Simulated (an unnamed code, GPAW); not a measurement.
# Second-order optical response of Al2SeS (model structure)

Wanted: χ(2) of Al2SeS (model structure) below and across the gap. The cell was made here by substitution or stacking, whether or not such a phase is known. The cell is first relaxed with the unnamed code.

Main program and level: GPAW 26.7.0; DFT, revPBE, plane-wave PAW (GPAW data sets), scalar-relativistic, independent-particle second-harmonic generation.

## 1. Starting point

The cell holds 4 atoms: 1 Se, 1 S and 2 Al. Its edges and angles: a = 3.713 Å, b = 3.713 Å, c = 33.190 Å, α = 90.0°, β = 90.0°, γ = 120.0°. All Ga replaced by Al in a single layer of Ga2SeS. Vacuum lies along c. The height across the vacuum is the one that the program set for its solve, not the one typed.

Coordinates:

```cif
data_structure
_symmetry_space_group_name_H-M 'P 1'
_symmetry_Int_Tables_number 1
_cell_length_a 3.7129
_cell_length_b 3.7129
_cell_length_c 33.1901
_cell_angle_alpha 90.000
_cell_angle_beta 90.000
_cell_angle_gamma 120.000
_cell_volume 396.25
loop_
_atom_site_label
_atom_site_type_symbol
_atom_site_fract_x
_atom_site_fract_y
_atom_site_fract_z
_atom_site_occupancy
Se1 Se 0.00000 0.00000 0.24131 1
S2 S 0.00000 0.00000 0.38277 1
Al3 Al 0.66667 0.33333 0.35179 1
Al4 Al 0.66667 0.33333 0.27757 1
```

## 2. Relaxation

The structure was built or cut out here, so it is relaxed before any spectrum is computed.

This step: DFT, revPBE, plane-wave PAW, default files, scalar-relativistic, relaxation (unnamed code).

input.yaml

```yaml
crystal:
  lattice:
    - [3.7128898814, 0.0, 0.0]
    - [-1.8564449407, 3.2154569588, 0.0]
    - [0.0, 0.0, 20.71316188]
  atoms:
    - { symbol: Se, position: [0.0, 0.0, 0.3866645] }
    - { symbol: S, position: [0.0, 0.0, 0.6133355] }
    - { symbol: Al, position: [0.6666666667, 0.3333333333, 0.56370333] }
    - { symbol: Al, position: [0.6666666667, 0.3333333333, 0.44477036] }
  periodic: [true, true, false]
kpoints:
  mp_grid: { grid: [7, 7, 1] }
scf:
  occupations: { method: fermi_dirac, width: 0.05 }
hamiltonian:
  xc: revpbe
output:
  forces: true
  stress: true
  write_density: true
  write_potential: true
  elf: true
  volumetric_format: npy
relax:
  f_tol: 0.02
  max_steps: 50
  cell: {}
```

Run with:

```
dft run input.yaml --threads 1 --pin off --max-ram 4096MiB --backend cpu --events-out ev --progress --plain --runs-dir out
```

Numbers of over 12 decimals in the logs are rounded to 6 here.

Output:

```text
[...]
cell:  # Å, volume = 394.9142 Å³
    - [3.706649, 0.0, 0]
    - [-1.853325, 3.210052, 0]
    - [0, 0, 33.190146]
  atoms:
    - { symbol: Se, position: [2.312964634420331e-17, 4.6259292714256025e-18, 0.239171] }
    - { symbol: S, position: [2.312964634420331e-17, 4.6259292714256025e-18, 0.384686] }
    - { symbol: Al, position: [0.666667, 0.333333, 0.354010] }
    - { symbol: Al, position: [0.666667, 0.333333, 0.275572] }
[key lines of the parts left out:]
SCF converged after 7 iterations
Free energy (F): -7460.423369 eV
Fermi energy:    -4.838651 eV
P = ½ c Tr σ = 0.0033 N/m
```

The job ended after 29 s (1 thread of Arm Neoverse V2, shared host; peak memory 0.48 GiB).

With the open boundary the program solves in a cell lengthened to 33.2 Å along the normal; volumes below are of that cell.

Step by step:

| step | energy less that of the first step (eV) | largest force component (eV/Å) | volume (Å³) |
| --- | --- | --- | --- |
| 1 | 0.0000 | 1.0555 | 396.25 |
| 2 | -0.0642 | 0.0267 | 396.21 |
| 3 | -0.0644 | 0.0075 | 395.51 |
| 4 | -0.0644 | 0.0038 | 394.91 |
| 5* | -0.0644 | 0.0038 | 394.91 |

Relaxation steps marked * repeat the geometry before them on a plane-wave basis chosen anew for their cell, so energy and pressure can jump there.

Forces are held to the 6 operations that the run works with; a distortion that breaks them can't arise in this run.

| cell as run | before | after | change |
| --- | --- | --- | --- |
| a (Å) | 3.713 | 3.707 | -0.2 % |
| b (Å) | 3.713 | 3.707 | -0.2 % |

The atoms that moved most (Å, along periodic axes as changes of fractional coordinates times the final cell, across vacuum about the mean position):

| atom | dx | dy | dz | length |
| --- | --- | --- | --- | --- |
| Al3 | 0.000 | 0.000 | 0.074 | 0.074 |
| Se1 | 0.000 | 0.000 | -0.071 | 0.071 |
| Al4 | 0.000 | 0.000 | -0.066 | 0.066 |
| S2 | 0.000 | 0.000 | 0.064 | 0.064 |

Final coordinates:

```
Se S Al
1.0
     3.70665    0.00000    0.00000
    -1.85332    3.21005    0.00000
     0.00000    0.00000   33.19015
Se S Al
1 1 2
Cartesian
  0.0000 0.0000 7.9381
  0.0000 0.0000 12.7678
  1.8533 1.0700 11.7496
  1.8533 1.0700 9.1463
```

The relaxation ends with a largest force component of 0.0038 eV/Å.

## 3. Ground state

First the ground state: is it a metal or has it a gap?

This step: DFT, revPBE, plane-wave PAW (GPAW data sets), scalar-relativistic, ground state (GPAW 26.7.0).

The cell differs from the one that the last finished run ended in (c 33.190 → 20.713 Å).

gs.py

```python
from ase import Atoms
from ase.dft.bandgap import bandgap
from gpaw import GPAW, PW, FermiDirac

atoms = Atoms(['Se', 'S', 'Al', 'Al'],
              cell=[[3.706649019716, 0.000000000029, 0.000000000000],
                    [-1.853324509883, 3.210052213972, 0.000000000000],
                    [0.000000000000, 0.000000000000, 20.713161880000]],
              scaled_positions=[[0.000000000000, 0.000000000000, 0.383415299900],
                                [0.000000000000, 0.000000000000, 0.616584700100],
                                [0.666666666667, 0.333333333333, 0.567429859100],
                                [0.666666666667, 0.333333333333, 0.441743042900]],
              pbc=[True, True, False])
atoms.calc = GPAW(mode=PW(450), xc='revPBE', kpts={'size': (7, 7, 1), 'gamma': True},
                  occupations=FermiDirac(0.05), maxiter=150, txt='gs.txt')
print('energy (eV)', atoms.get_potential_energy())
print('Fermi level (eV)', atoms.calc.get_fermi_level())
print('valence electrons', atoms.calc.get_number_of_electrons())
print('gap (eV)', bandgap(atoms.calc, output=None)[0])
print('direct gap (eV)', bandgap(atoms.calc, direct=True, output=None)[0])
atoms.calc.write('gs.gpw')
```

Run with:

```
OMP_NUM_THREADS=1 python gs.py
```

Output:

```text
__  _  _
 | _ |_)|_||  |
 |__||  | ||/\| - 26.7.0

Versions:
  Python: 3.12.14
  ASE:    3.29.0
  Numpy:  2.5.5
  Scipy:  1.18.1
  Libxc:  7.0.0

Input parameters:
  mode=PW(ecut=450.000000),
  kpts=MonkhorstPack(size=(7, 7, 1), gamma=True),
  maxiter=150,
  occupations=Occupations(name='fermi-dirac', width=0.05, fixmagmom=False),
  xc=XC(name='revPBE')

Diagonalizing LCAO Hamiltonian
Converting LCAO to pw mode

[...]
|         13 |         3.085 |     0.000 |
|         14 |         3.155 |     0.000 |

Gap: 2.138 eV
Transition (v -> c):
  (s=0, k=2, n=8, [0.29, -0.14, 0.00]) -> (s=0, k=5, n=9, [0.43, 0.00, 0.00])
Direct/indirect transitions are different
Direct gap: 2.814 eV
Transition at: (s=0, k=5, n=8, [0.43, 0.00, 0.00])
vacuum-level: 3.631  # V

--- standard output ---
energy (eV) -17.270503
Fermi level (eV) -1.213208
valence electrons 18.0
gap (eV) 2.137539
direct gap (eV) 2.814053
[key lines of the parts left out:]
Converged in 11 steps
Free energy:     -17.270503
dipole moment: (-9.630577, -23.902610, -0.007207)  # |e|*Ang
```

This step gave:

| Property | Result |
| --- | --- |
| energy | -17.27 eV |
| Fermi energy | -1.213 eV |
| gap on the k-mesh | 2.138 eV |
| direct gap on the mesh | 2.814 eV |
| electrons | 18 |

There is a gap, 2.14 eV on this mesh (points off the mesh can give less).

## 4. Momentum matrix elements

Second-order sums need momentum matrix elements between all pairs of bands on a mesh that isn't folded by the point group.

This step: DFT, revPBE, plane-wave PAW (GPAW data sets), scalar-relativistic, bands at fixed density, momentum matrix elements (GPAW 26.7.0).

nlo.py

```python
from ase.dft.bandgap import bandgap
from gpaw import GPAW, FermiDirac
from gpaw.nlopt.matrixel import make_nlodata

calc = GPAW('gs.gpw').fixed_density(kpts={'size': (18, 18, 1), 'gamma': True}, nbands=31, convergence={'bands': 25},
                                    occupations=FermiDirac(0.001), symmetry={'point_group': False, 'time_reversal': True}, txt='nlo.txt')
print('gap (eV)', bandgap(calc, output=None)[0])
print('direct gap (eV)', bandgap(calc, direct=True, output=None)[0])
print('top band over the Fermi level (eV)', min(calc.get_eigenvalues(kpt=k)[24] for k in range(len(calc.get_ibz_k_points()))) - calc.get_fermi_level())
calc.write('nlo.gpw', mode='all')
make_nlodata('nlo.gpw', ni=0, nf=25).write('mml.npz')
```

Run with:

```
OMP_NUM_THREADS=1 python nlo.py
```

Output:

```text
Diagonalizing LCAO Hamiltonian
Converting LCAO to pw mode
convergence criteria:
- Maximum integral of absolute [eigenst]ate change: 4e-08 eV^2 / valence electron
maximum number of iterations: 150

SCF iterations
|iter     |      energy | eigst |  dens |
|iter:   1||             | +2.01 |       |
|iter:   2||             | +1.23 |       |
|iter:   3||             | +0.45 |       |
[...]
|iter:  10||             | -6.59 |       |
|iter:  11||             | -7.32 |       |
|iter:  12||             | -7.69c|       |
SCF steps: 12
  __  _  _
 | _ |_)|_||  |
[...]
Python: 3.12.14
  ASE:    3.29.0
  Numpy:  2.5.5
  Scipy:  1.18.1
  Libxc:  7.0.0

Input parameters:
  mode=PW(ecut=450.000000),
  convergence={'bands': 25},
  gpts=array([ 20,  20, 105]),
  kpts=MonkhorstPack(size=(18, 18, 1), gamma=True),
  maxiter=150,
  nbands=31,
  occupations=Occupations(name='fermi-dirac', width=0.001, fixmagmom=False),
  parallel={},
  symmetry=Symmetry(point_group=False),
  xc=XC(name='revPBE')

--- standard output ---
gap (eV) 2.060252
direct gap (eV) 2.727514
top band over the Fermi level (eV) 8.822081
Calculating momentum matrix elements for spin channel 0.
```

Read-outs, printed or worked out from the files:

```
direct gap on the mesh : 2.728 eV
```

## 5. Second-harmonic generation

The second-order response, which needs sums over three bands.

This step: DFT, revPBE, plane-wave PAW (GPAW data sets), scalar-relativistic, independent-particle second-harmonic generation (GPAW 26.7.0).

shg.py

```python
import numpy as np
from gpaw.mpi import world
from gpaw.nlopt.basic import NLOData
from gpaw.nlopt.shg import get_shg

nlodata = NLOData.load('mml.npz', comm=world)
w = np.linspace(0.05, 6, 121)
for pol in ['xxy', 'xxz', 'zxx', 'zzz']:
    x = get_shg(nlodata, freqs=w, eta=0.1, pol=pol, eshift=1.0, gauge='lg', out_name=f'shg_{pol}.npy')
    np.savetxt(f'shg_{pol}.txt', np.c_[w, x[1].real * 1e12, x[1].imag * 1e12], fmt='%.5g', header='eV, Re and Im chi(2) in pm/V')
```

Run with:

```
OMP_NUM_THREADS=1 python shg.py
```

Output:

```text

--- standard output ---
Calculating SHG spectrum (in 1 cores).
Calculation in the lg gauge for element xxy.

Calculating SHG spectrum (in 1 cores).
Calculation in the lg gauge for element xxz.

Calculating SHG spectrum (in 1 cores).
Calculation in the lg gauge for element zxx.

Calculating SHG spectrum (in 1 cores).
Calculation in the lg gauge for element zzz.
```

Numbers from this step:

```
largest chi(2) component at low energy : 18.02 nm pm/V
largest chi(2) at a resonance          : 164.9 nm pm/V
```

The |χ(2)(−2ω;ω,ω)| by pump photon energy; values in nm pm/V:

| pump photon energy (eV) | xxy | xxz | zxx | zzz |
| --- | --- | --- | --- | --- |
| 0.25 | 18.3 | 2.37 | 4.92 | 3.83 |
| 0.50 | 19.3 | 2.56 | 5.15 | 4.04 |
| 0.75 | 21.1 | 2.93 | 5.56 | 4.43 |
| 1.00 | 24.1 | 3.58 | 6.25 | 5.07 |
| 1.25 | 29.1 | 4.72 | 7.36 | 6.15 |
| 1.50 | 38.4 | 6.96 | 9.29 | 8.08 |
| 1.75 | 59.3 | 12.6 | 13.2 | 12.1 |
| 2.00 | 111 | 17.9 | 17.5 | 22.7 |
| 2.25 | 96.5 | 34.9 | 17.1 | 35.5 |
| 2.50 | 90.3 | 55.7 | 65.2 | 47.7 |
| 2.75 | 125 | 54.8 | 92.7 | 39.8 |
| 3.00 | 160 | 19.2 | 45.6 | 30.1 |
| 3.25 | 67.0 | 28.9 | 75.1 | 27.6 |
| 3.50 | 38.0 | 43.8 | 77.8 | 31.4 |
| 3.75 | 21.2 | 55.7 | 52.1 | 23.3 |
| 4.00 | 53.0 | 26.0 | 145 | 41.7 |
| 4.25 | 93.2 | 43.4 | 94.0 | 47.3 |
| 4.50 | 88.4 | 33.6 | 40.3 | 18.3 |
| 4.75 | 49.0 | 15.8 | 8.17 | 6.76 |
| 5.00 | 44.5 | 21.4 | 35.2 | 9.65 |
| 5.25 | 49.6 | 10.8 | 55.6 | 97.3 |
| 5.50 | 51.5 | 12.5 | 51.7 | 87.7 |
| 5.75 | 44.6 | 10.1 | 49.3 | 86.6 |
| 6.00 | 19.2 | 10.3 | 26.9 | 61.4 |

## 6. Shift current

The shift current is the intrinsic part of the bulk photovoltaic effect.

This step: DFT, revPBE, plane-wave PAW (GPAW data sets), scalar-relativistic, independent-particle shift current (GPAW 26.7.0).

shift.py

```python
import numpy as np
from ase.units import Ha
from gpaw.mpi import world
from gpaw.nlopt.basic import NLOData
from gpaw.nlopt.shift import get_shift

nlodata = NLOData.load('mml.npz', comm=world)
w = np.linspace(0.0, 8, 121)
for pol in ['xxy', 'xxz', 'zxx', 'zzz']:
    x = get_shift(nlodata, freqs=w, eta=0.1, pol=pol, eshift=1.0 / Ha, Etol=0.01, out_name=f'shift_{pol}.npy')
    np.savetxt(f'shift_{pol}.txt', np.c_[w, x[1].real * 1e6], fmt='%.5g', header='eV, sigma in uA/V^2')
```

Run with:

```
OMP_NUM_THREADS=1 python shift.py
```

Output:

```text

--- standard output ---
Calculating shift current (in 1 cores).
Calculation for element xxy.

Calculating shift current (in 1 cores).
Calculation for element xxz.

Calculating shift current (in 1 cores).
Calculation for element zxx.

Calculating shift current (in 1 cores).
Calculation for element zzz.
```

Read-outs, printed or worked out from the files:

* largest shift conductivity in size: 29.51 nm uA/V²

The shift-current conductivity by photon energy; values in nm uA/V²:

| photon energy (eV) | xxy | xxz | zxx | zzz |
| --- | --- | --- | --- | --- |
| 0.0 | 0 | 0 | 0 | 0 |
| 0.5 | 0.0158 | -0.00206 | 0.00868 | 0.00263 |
| 1.0 | 0.0335 | -0.00458 | 0.0186 | 0.00579 |
| 1.5 | 0.0554 | -0.00825 | 0.0318 | 0.0102 |
| 2.0 | 0.0860 | -0.0143 | 0.0515 | 0.0173 |
| 2.5 | 0.135 | -0.0252 | 0.0865 | 0.0301 |
| 3.0 | 0.230 | -0.0472 | 0.166 | 0.0567 |
| 3.5 | 0.460 | -0.0739 | 0.540 | 0.125 |
| 4.0 | 3.03 | -0.949 | 3.31 | 0.595 |
| 4.5 | 7.54 | -1.85 | 4.74 | 4.03 |
| 5.0 | 7.33 | -13.7 | 10.3 | 6.61 |
| 5.5 | 8.12 | -2.89 | 3.20 | 7.36 |
| 6.0 | 17.9 | 4.87 | 19.0 | 4.09 |
| 6.5 | -2.45 | -3.32 | -0.145 | -15.1 |
| 7.0 | 25.9 | 1.99 | -0.532 | -1.41 |
| 7.5 | 15.4 | 23.6 | 6.27 | -19.0 |
| 8.0 | 7.92 | 22.0 | -13.7 | 0.433 |

## 7. Broadening in the shift current, 0.2 eV

Only the lines' width or shape changes, not the transitions.

shift.py

```python
import numpy as np
from ase.units import Ha
from gpaw.mpi import world
from gpaw.nlopt.basic import NLOData
from gpaw.nlopt.shift import get_shift

nlodata = NLOData.load('mml.npz', comm=world)
w = np.linspace(0.0, 8, 121)
for pol in ['xxy', 'xxz']:
    x = get_shift(nlodata, freqs=w, eta=0.2, pol=pol, eshift=1.0 / Ha, Etol=0.01, out_name=f'shift_{pol}.npy')
    np.savetxt(f'shift_{pol}.txt', np.c_[w, x[1].real * 1e6], fmt='%.5g', header='eV, sigma in uA/V^2')
```

Run with:

```
OMP_NUM_THREADS=1 python shift.py
```

Output:

```text

--- standard output ---
Calculating shift current (in 1 cores).
Calculation for element xxy.

Calculating shift current (in 1 cores).
Calculation for element xxz.
```

This step gave:

- largest shift conductivity in size: 20.70 nm uA/V²

Shift-current conductivity against photon energy; values in nm uA/V²:

| photon energy (eV) | xxy | xxz |
| --- | --- | --- |
| 0.0 | 0 | 0 |
| 0.2 | 0.0124 | -0.00159 |
| 0.4 | 0.0251 | -0.00324 |
| 0.6 | 0.0382 | -0.00499 |
| 0.8 | 0.0520 | -0.00693 |
| 1.0 | 0.0668 | -0.00913 |
| 1.2 | 0.0828 | -0.0117 |
| 1.4 | 0.101 | -0.0147 |
| 1.6 | 0.121 | -0.0183 |
| 1.8 | 0.144 | -0.0228 |
| 2.0 | 0.171 | -0.0283 |
| 2.2 | 0.204 | -0.0354 |
| 2.4 | 0.244 | -0.0445 |
| 2.6 | 0.296 | -0.0564 |
| 2.8 | 0.363 | -0.0722 |
| 3.0 | 0.455 | -0.0935 |
| 3.2 | 0.588 | -0.122 |
| 3.4 | 0.790 | -0.157 |
| 3.6 | 1.13 | -0.185 |
| 3.8 | 2.08 | -0.321 |
| 4.0 | 4.40 | -0.947 |
| 4.2 | 8.94 | -1.36 |
| 4.4 | 8.36 | -1.95 |
| 4.6 | 7.49 | -3.95 |
| 4.8 | 6.88 | -8.02 |
| 5.0 | 6.72 | -9.61 |
| 5.2 | 5.93 | -6.34 |
| 5.4 | 6.98 | -3.48 |
| 5.6 | 11.6 | -2.52 |
| 5.8 | 15.7 | -1.55 |
| 6.0 | 12.9 | 4.03 |
| 6.2 | 6.13 | 6.50 |
| 6.4 | 1.78 | 0.147 |
| 6.6 | -6.09 | -1.26 |
| 6.8 | -3.45 | 1.98 |
| 7.0 | 15.7 | 4.05 |
| 7.2 | 20.0 | 7.63 |
| 7.4 | 16.5 | 15.7 |
| 7.6 | 9.97 | 20.7 |
| 7.8 | 8.42 | 16.9 |
| 8.0 | 9.05 | 17.1 |

## 8. Outcome

```json
{"largest chi(2) component at low energy (second-harmonic generation, xxy, scissors 1 eV)": "18.0 nm pm/V", "largest shift conductivity in size (shift current, scissors 1 eV)": "29.5 nm uA/V²", "largest shift conductivity in size (broadening in the shift current, 0.2 eV, scissors 1 eV)": "20.7 nm uA/V²"}
```

The largest component at low energy is 18.0 nm pm/V with a scissors shift of 1 eV; the highest resonance of the components run reaches 165 nm pm/V on the program's fine grid, a height that hangs on mesh and broadening. Heights and fine structure depend on the k-mesh and the broadening typed. These are independent-particle sums without local fields or excitons; the scissors shift is typed, and χ(2) falls as the gap grows. The scripts print values over the cell's volume; the tables give them times the cell height, 2.07 nm. Far below the gap xxz and zxx should agree (Kleinman symmetry); they don't here, so these values are doubtful.

[Machine, clock and banner lines and Python warnings are left out of the logs.]

[Logs are printed without paths, hosts, clocks, repeated set-up lines and the standing remarks that a program may print on its own settings, such as how far it seeks lower states.]

[Hosts, paths, dates, database ids (printed as entryN), source tags and the programs' standing remarks are cut or masked in the printed files.]
